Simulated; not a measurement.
**Pt (Fm-3m) as a conductor: channels at the Fermi level**

Aim: how many channels does Pt (Fm-3m) offer at the Fermi level, and how does that depend on direction?

Program: an electronic-structure code. Level of theory: plane-wave DFT, PBE, PAW files; ballistic transport by layer matching (Landauer), zero bias. Results are calculated unless marked as measured.

Report form: the programs' logs are mostly left out.

## (1) Starting point

The structure is cubic, space group Fm-3m (No. 225). The conventional cell has a = 3.922 Å, b = 3.922 Å, c = 3.922 Å, α = 90.00°, β = 90.00°, γ = 90.00°. Pt has 12 Pt at 2.77 Å nearest.

Structure file:

```cif
data_structure
_symmetry_space_group_name_H-M 'Fm-3m'
_symmetry_Int_Tables_number 225
_cell_length_a 3.9218
_cell_length_b 3.9218
_cell_length_c 3.9218
_cell_angle_alpha 90.000
_cell_angle_beta 90.000
_cell_angle_gamma 90.000
_cell_volume 60.32
loop_
_atom_site_label
_atom_site_type_symbol
_atom_site_symmetry_multiplicity
_atom_site_Wyckoff_symbol
_atom_site_fract_x
_atom_site_fract_y
_atom_site_fract_z
_atom_site_occupancy
Pt1 Pt 4 a 0.00000 0.00000 0.00000 1
```

## (2) The bulk crystal

A single point of the primitive cell comes first: the pressure and the density of states show where the cell and the Fermi level stand, and the states by energy give velocity sums over the whole Fermi surface.

The input, input.yaml:

```yaml
crystal:
  lattice:
    - [0.0, 1.9609, 1.9609]
    - [1.9609, 0.0, 1.9609]
    - [1.9609, 1.9609, 0.0]
  atoms:
    - { symbol: Pt, position: [0.0, 0.0, 0.0] }
hamiltonian:
  xc: pbe
scf:
  occupations: { method: fermi_dirac, width: 0.05 }
kpoints:
  mp_grid: { grid: [18, 18, 18] }
output:
  states_by_energy: { minimum_broadening: 0.025 }
  dos: { projected: false, e_range: [-8, 6], de: 0.05 }
  forces: true
  stress: true
```

Started as:

```sh
> dft run input.yaml --threads 4 --pin off --max-ram 14336MiB --backend cpu --events-out ev --progress --plain --runs-dir out
```

Run time: 83 s. Hardware: 4 threads of Arm Neoverse N1, shared host; peak memory 1 GiB; 5 min of CPU time.

This step gave:

```yaml
free_energy: -12523.0026 eV
energy_at_zero_smearing: -12522.9943 eV
fermi_energy: 23.41 eV
pressure: 10.11 GPa
```

The density of states has structure finer than the step of the table below, so its rows give means over 0.5 eV, whole bins alone (the curve runs from -8 to 6 eV). Peaks (eV: height): -6.30: 1.47, -3.40: 2.71, -2.85: 1.47, -1.95: 1.79, -0.05: 2.17.

Cut short of the highest computed levels, where the bands run out. The density of states by energy, zero at the Fermi level; means over each step:

energy (eV), density of states (states/eV a cell) and a bar:
```
     -7.5       0.29 #
     -7.0       0.71 ########
     -6.5       1.26 ################
     -6.0       1.35 #################
     -5.5       1.04 #############
     -5.0       1.25 ################
     -4.5       1.38 ##################
     -4.0       1.65 ######################
     -3.5       2.17 ##############################
     -3.0       1.27 ################
     -2.5       1.17 ###############
     -2.0       1.50 ####################
     -1.5       1.17 ###############
     -1.0       1.09 #############
     -0.5       1.31 #################
      0.0       1.75 ########################
      0.5       0.53 #####
      1.0       0.28 #
      1.5       0.28 #
      2.0       0.28 #
      2.5       0.28 #
      3.0       0.27 #
      3.5       0.26 #
      4.0       0.25 
      4.5       0.23 
      5.0       0.22 
      5.5       0.22
```

The pressure of 10 GPa shows that this functional would expand the cell, by an amount that the stiffness sets; the lattice is kept as given.

## (3) Current along the normal of (100)

The cell is set up so that its first two vectors span the (100) plane. A perfect crystal passes every channel, so the count of right-moving states at the Fermi level is the result. The mesh across the current, 30×30, is finer than the density's, because channels open and close sharply across the zone. Energies from -0.27 to 0.27 eV in steps of 0.036 eV cover the slope of the Fermi function at 300 K, so the program can form a conductance.

System of this step: Pt. Symmetry: Fm-3m, No. 225, cubic system. The conventional cell has a = 3.922 Å, b = 3.922 Å, c = 3.922 Å, α = 90.00°, β = 90.00°, γ = 90.00°. Pt has 12 Pt at 2.77 Å nearest. built on the (1 0 0) plane.

The input, input.yaml:

```yaml
crystal:
  lattice:
    - [2.7731313745, 0.0, 0.0]
    - [0.0, 2.7731313745, 0.0]
    - [0.0, 0.0, 3.9218]
  atoms:
    - { symbol: Pt, position: [0.0, 0.0, 0.0] }
    - { symbol: Pt, position: [0.5, 0.5, 0.5] }
hamiltonian:
  xc: pbe
scf:
  occupations: { method: fermi_dirac, width: 0.05 }
kpoints:
  mp_grid: { grid: [14, 14, 10] }
output:
  transmission:
    leads: [[0, 0]]
    kmesh: [30, 30]
    e_range: [-0.27, 0.27]
    de: 0.036
```

Elapsed: 2.1 min, on 4 threads; peak memory 0.38 GiB; 4.3 min of CPU time.

Numbers from this step:

| Quantity | Value |
| --- | --- |
| free energy | -25046.0162 eV |
| energy at zero smearing | -25046.0021 eV |
| Fermi energy | 23.40 eV |
| cell area | 7.690 Å² |
| ballistic conductance of the lead | 2.13e15 S/m² |
| estimated errors of the lead's conductance | 0, 3, 0.1 % (band edges, k-mesh, distance from neutral) |
| lead conductance per cell | 2.111 G₀ |

Per spin. Table of open channels, zone mean, lead by energy, zero at the Fermi level:

```csv
energy (eV),"open channels, zone mean, lead"
-0.270,2.36
-0.234,2.39
-0.198,2.43
-0.162,2.51
-0.126,2.45
-0.090,2.4
-0.054,2.25
-0.018,2.15
0.018,2.08
0.054,1.93
0.090,1.77
0.126,1.62
0.162,1.50
0.198,1.40
0.234,1.37
0.270,1.28
```

Open channels over k1 and k2. At -0.0180 eV from the Fermi level (the log's summary may quote the solved energy on the other side of it).

Values, 12 rows by 16 columns, each cell a mean:
```
2.03 0.69 2.20 2.71 3.09 2.40 2.16 2.64 3.20 2.08 2.35 2.67 3.03 2.57 1.23 1.23
1.36 2.05 1.88 1.80 1.76 1.28 1.04 2.27 3.20 1.33 0.99 1.57 1.80 1.83 1.81 2.19
3.81 2.35 1.87 2.00 2.00 2.00 1.84 2.91 3.00 2.33 1.95 2.00 2.00 2.00 1.55 3.41
4.00 1.63 1.55 2.00 2.00 2.00 2.00 2.11 2.20 2.01 2.00 2.00 2.00 1.95 0.91 3.25
3.36 1.17 1.03 1.75 2.05 2.00 2.00 2.00 2.00 2.00 2.00 2.00 2.07 1.27 1.09 2.51
2.19 3.31 2.73 2.92 2.69 2.00 2.00 2.43 3.01 2.05 2.00 2.21 2.95 2.73 3.17 2.77
2.56 2.19 1.93 2.49 2.43 2.00 2.00 2.21 2.40 2.03 2.00 2.11 2.65 2.07 2.32 2.45
3.79 1.28 1.05 1.77 2.00 2.00 2.00 2.00 2.00 2.00 2.00 2.00 1.96 1.48 0.72 2.88
4.00 2.11 1.81 2.00 2.00 2.00 2.01 2.41 2.60 2.15 2.00 2.00 2.00 2.00 1.32 3.53
3.20 2.21 1.87 2.00 2.00 1.95 1.43 2.63 3.00 1.85 1.68 2.00 2.00 2.00 1.53 3.11
0.68 1.45 1.99 1.80 1.79 0.93 1.04 2.48 3.60 1.36 0.85 1.33 1.85 1.85 1.83 1.19
3.32 0.95 1.61 3.35 3.87 3.60 2.88 2.40 2.40 2.40 3.44 3.71 3.77 2.71 0.65 2.25
```
Columns: k1 (b1) from -0.5 to 0.467; rows upwards: k2 (b2) from -0.5 to 0.467.

K parallel (0, 0); listed up to 1.5 Å⁻¹. Im kz of the slowest decaying states against energy, zero at the Fermi level:

```csv
energy (eV),decay 1 (Å⁻¹),decay 2 (Å⁻¹),decay 3 (Å⁻¹)
-0.270,0.542,0.757,-
-0.234,0.548,0.759,-
-0.198,0.554,0.761,-
-0.162,0.560,0.762,-
-0.126,0.566,0.764,-
-0.090,0.572,0.766,-
-0.054,0.578,0.768,-
-0.018,0.584,0.770,-
0.018,0.0702,0.589,0.772
0.054,0.157,0.595,0.773
0.090,0.210,0.600,0.775
0.126,0.251,0.606,0.777
0.162,0.286,0.611,0.778
0.198,0.317,0.616,0.780
0.234,0.344,0.621,0.782
0.270,0.369,0.627,0.783
```

The program's largest error estimate for it is 3 %, from the k-mesh.

By hand: G/A = G0 N/A = 7.748×10⁻⁵ S × 2.111 / 7.690×10⁻²⁰ m² = 2.13×10¹⁵ S/m², with N the thermal mean of the channels per spin.

## (4) Current along the normal of (110)

The cell is set up so that its first two vectors span the (110) plane. A perfect crystal passes every channel, so the count of right-moving states at the Fermi level is the result.

This run holds the same structure in another cell (b 2.773 → 3.922 Å, c 3.922 → 2.773 Å).

The input, input.yaml:

```yaml
crystal:
  lattice:
    - [2.7731313745, 0.0, 0.0]
    - [0.0, 3.9218, 0.0]
    - [0.0, 0.0, 2.7731313745]
  atoms:
    - { symbol: Pt, position: [0.0, 0.0, 0.0] }
    - { symbol: Pt, position: [0.5, 0.5, 0.5] }
hamiltonian:
  xc: pbe
scf:
  occupations: { method: fermi_dirac, width: 0.05 }
kpoints:
  mp_grid: { grid: [14, 10, 14] }
output:
  transmission:
    leads: [[0, 0]]
    kmesh: [30, 22]
    e_range: [-0.27, 0.27]
    de: 0.036
```

Wall time 4.5 min (4 threads); peak memory 0.38 GiB; 14 min of CPU time.

This step gave:

| Quantity | Value |
| --- | --- |
| cell area | 10.88 Å² |
| ballistic conductance of the lead | 2.11e15 S/m² |
| estimated errors of the lead's conductance | 0, 2.7, 0.1 % (band edges, k-mesh, distance from neutral) |
| lead conductance per cell | 2.959 G₀ |

Per spin. Table of open channels, zone mean, lead by energy, zero at the Fermi level:

| energy (eV) | open channels, zone mean, lead |
| --- | --- |
| -0.270 | 3.25 |
| -0.234 | 3.32 |
| -0.198 | 3.36 |
| -0.162 | 3.36 |
| -0.126 | 3.30 |
| -0.090 | 3.23 |
| -0.054 | 3.22 |
| -0.018 | 3.05 |
| 0.018 | 2.90 |
| 0.054 | 2.69 |
| 0.090 | 2.51 |
| 0.126 | 2.31 |
| 0.162 | 2.23 |
| 0.198 | 2.05 |
| 0.234 | 1.92 |
| 0.270 | 1.83 |

Open channels over k1 and k2. At -0.0180 eV from the Fermi level (the log's summary may quote the solved energy on the other side of it).

Ten even steps from '_' (0.00) to '@' (6.00):
```
**********--....------******************------....--********
@@%%******------....**********************....------******%%
@@@@--****------****++******************++****------****--@@
----**++****************++--******--++****************++**--
----**++++**************--++******++--**************++++**--
--------++++**********----**++**++**----**********++++------
--------++++++******----**************----******++++++------
--------++++++++**------------++------------**++++++++------
--------++++++++------------++++++------------++++++++------
****----++++++++++----------++**++----------++++++++++----**
@@@@****++++++++++----------++**++----------++++++++++****@@
****----++++++++++----------++**++----------++++++++++----**
--------++++++++------------++++++------------++++++++------
--------++++++++**------------++------------**++++++++------
--------++++++******----**************----******++++++------
--------++++**********----**++**++**----**********++++------
----**++++**************--++******++--**************++++**--
----**++****************++--******--++****************++**--
@@@@--****------****++******************++****------****--@@
@@%%******------....**********************....------******%%
**********--....------******************------....--********
********--__------------**************------------__--******
```
Columns: k1 (b1) from -0.5 to 0.467; rows upwards: k2 (b2) from -0.5 to 0.455.

K parallel (0, 0); listed up to 1.5 Å⁻¹. Table of Im kz of the slowest decaying states by energy, zero at the Fermi level:

| energy (eV) | decay 1 (Å⁻¹) | decay 2 (Å⁻¹) | decay 3 (Å⁻¹) | decay 4 (Å⁻¹) |
| --- | --- | --- | --- | --- |
| -0.270 | 0.497 | 0.592 | 0.751 | 1.12 |
| -0.234 | 0.497 | 0.598 | 0.752 | 1.12 |
| -0.198 | 0.498 | 0.603 | 0.754 | 1.13 |
| -0.162 | 0.498 | 0.608 | 0.755 | 1.13 |
| -0.126 | 0.498 | 0.613 | 0.757 | 1.13 |
| -0.090 | 0.498 | 0.618 | 0.758 | 1.13 |
| -0.054 | 0.499 | 0.622 | 0.760 | 1.13 |
| -0.018 | 0.499 | 0.627 | 0.761 | 1.14 |
| 0.018 | 0.0387 | 0.499 | 0.631 | 0.762 |
| 0.054 | 0.0864 | 0.499 | 0.636 | 0.764 |
| 0.090 | 0.116 | 0.499 | 0.640 | 0.765 |
| 0.126 | 0.138 | 0.500 | 0.644 | 0.766 |
| 0.162 | 0.158 | 0.500 | 0.648 | 0.767 |
| 0.198 | 0.174 | 0.500 | 0.652 | 0.769 |
| 0.234 | 0.189 | 0.500 | 0.656 | 0.770 |
| 0.270 | 0.203 | 0.500 | 0.660 | 0.771 |

The ballistic conductance of the lead is 2.1e15 S/m², 0.90 % under the 2.1e15 S/m² of the last finished run, within the error estimates, leads' steps apart, of 3 and 2.7 %.

## (5) Current along the normal of (111)

The cell is set up so that its first two vectors span the (111) plane. A perfect crystal passes every channel, so the count of right-moving states at the Fermi level is the result.

System of this step: Pt. The structure is cubic, space group Fm-3m (No. 225). Conventional cell: a = 3.922 Å, b = 3.922 Å, c = 3.922 Å, α = 90.00°, β = 90.00°, γ = 90.00°. Pt has 12 Pt at 2.77 Å nearest. built on the (1 1 1) plane.

The input, input.yaml:

```yaml
crystal:
  lattice:
    - [2.7731313745, 0.0, 0.0]
    - [-1.3865656872, 2.4016022183, 0.0]
    - [0.0, 0.0, 6.7927568571]
  atoms:
    - { symbol: Pt, position: [0.0, 0.0, 0.0] }
    - { symbol: Pt, position: [0.3333333333, 0.6666666667, 0.3333333333] }
    - { symbol: Pt, position: [0.6666666667, 0.3333333333, 0.6666666667] }
hamiltonian:
  xc: pbe
scf:
  occupations: { method: fermi_dirac, width: 0.05 }
kpoints:
  mp_grid: { grid: [16, 16, 6] }
output:
  transmission:
    leads: [[0, 0]]
    kmesh: [34, 34]
    e_range: [-0.27, 0.27]
    de: 0.036
```

Wall time 1.8 min (4 threads); peak memory 0.43 GiB.

This step gave:

| Property | Result |
| --- | --- |
| free energy | -37569.0133 eV |
| energy at zero smearing | -37568.9888 eV |
| Fermi energy | 23.39 eV |
| cell area | 6.660 Å² |
| estimated errors of the lead's conductance | 0, 3.1, 0.5 % (band edges, k-mesh, distance from neutral) |
| lead conductance per cell | 1.813 G₀ |

Per spin. Open channels, zone mean, lead against energy, zero at the Fermi level:

```csv
energy (eV),"open channels, zone mean, lead"
-0.270,1.94
-0.234,1.96
-0.198,1.99
-0.162,2.01
-0.126,2
-0.090,2.01
-0.054,1.96
-0.018,1.88
0.018,1.80
0.054,1.64
0.090,1.50
0.126,1.37
0.162,1.28
0.198,1.21
0.234,1.15
0.270,1.07
```

Open channels over k1 and k2. At -0.0180 eV from the Fermi level (the log's summary may quote the solved energy on the other side of it).

Ten even steps from '_' (0.00) to '@' (3.00), each cell a mean:
```
**##@@**++********++##********++%%####******++++++**@@##**++++++****
**####%%++%%******##@@********%%**@@##******------**##++**++----==**
****==%%****%%%%%%%%######%%%%%%**************==--****....--**==--**
******##@@**********------==**********@@##******++**##::____==******
********@@**********==--------**********%%%%********@@**==--====@@%%
**==@@##@@**************------**************%%##@@++####**********##
****%%%%@@------==********----==********------**@@%%******++------**
********@@==--------++++****====******++--------==%%##********====**
********@@**++----------==************------------**%%%%************
**##==%%@@************====**************====************%%%%==**##**
**##%%%%******************************************************%%@@**
****%%**++####************++++**************++++************####++%%
********++####%%****======----==************----========****@@##++**
****++++********%%%%----------==******++++****====--------++@@******
****----==********##%%==------********----==******++--------@@####**
****========********@@%%**====**********----++********======@@%%@@++
**%%@@****++**%%@@**##**##%%##**********--------************@@**##**
****%%++--__..--%%**********%%%%********++--------**********@@******
****--++**..__..****--++******%%******######======########**##%%++**
****----==**++--****----==****++**%%**@@%%%%%%%%@@%%%%%%%%%%**%%++**
******======**%%@@**======******%%@@##==********@@##********==**@@%%
****************##******************##************++************##**
```
Columns: k1 (b1) from -0.5 to 0.471; rows upwards: k2 (b2) from -0.5 to 0.471.

K parallel (0, 0); listed up to 1.5 Å⁻¹. Im kz of the slowest decaying states against energy, zero at the Fermi level:

```
energy (eV)  decay 1 (Å⁻¹)  decay 2 (Å⁻¹)  decay 3 (Å⁻¹)  decay 4 (Å⁻¹)
     -0.270         0.0861          0.691          0.763              -
     -0.234         0.0928          0.696          0.764              -
     -0.198         0.0990          0.702          0.766              -
     -0.162          0.105          0.707          0.767              -
     -0.126          0.110          0.712          0.769              -
     -0.090          0.115          0.717          0.770              -
     -0.054          0.120          0.722          0.772              -
     -0.018          0.124          0.727          0.773              -
      0.018          0.128          0.732          0.775              -
      0.054         0.0357          0.132          0.736          0.776
      0.090         0.0913          0.136          0.741          0.777
      0.126          0.124          0.140          0.745          0.779
      0.162          0.143          0.149          0.750          0.780
      0.198          0.147          0.170          0.754          0.781
      0.234          0.150          0.189          0.758          0.782
      0.270          0.153          0.205          0.762          0.784
```

The ballistic conductance of the lead is 2.1e15 S/m², 0.085 % over the 2.1e15 S/m² of the last finished run, within the error estimates, leads' steps apart, of 2.7 and 3.1 %.

(Continued in part 2 of 2.)

[Logs are printed without paths, hosts, clocks, repeated set-up lines and the standing remarks that a program may print on its own settings, such as how far it seeks lower states.]

[Hosts, paths, dates, database ids (printed as entryN), source tags and the programs' standing remarks are cut or masked in the printed files.]
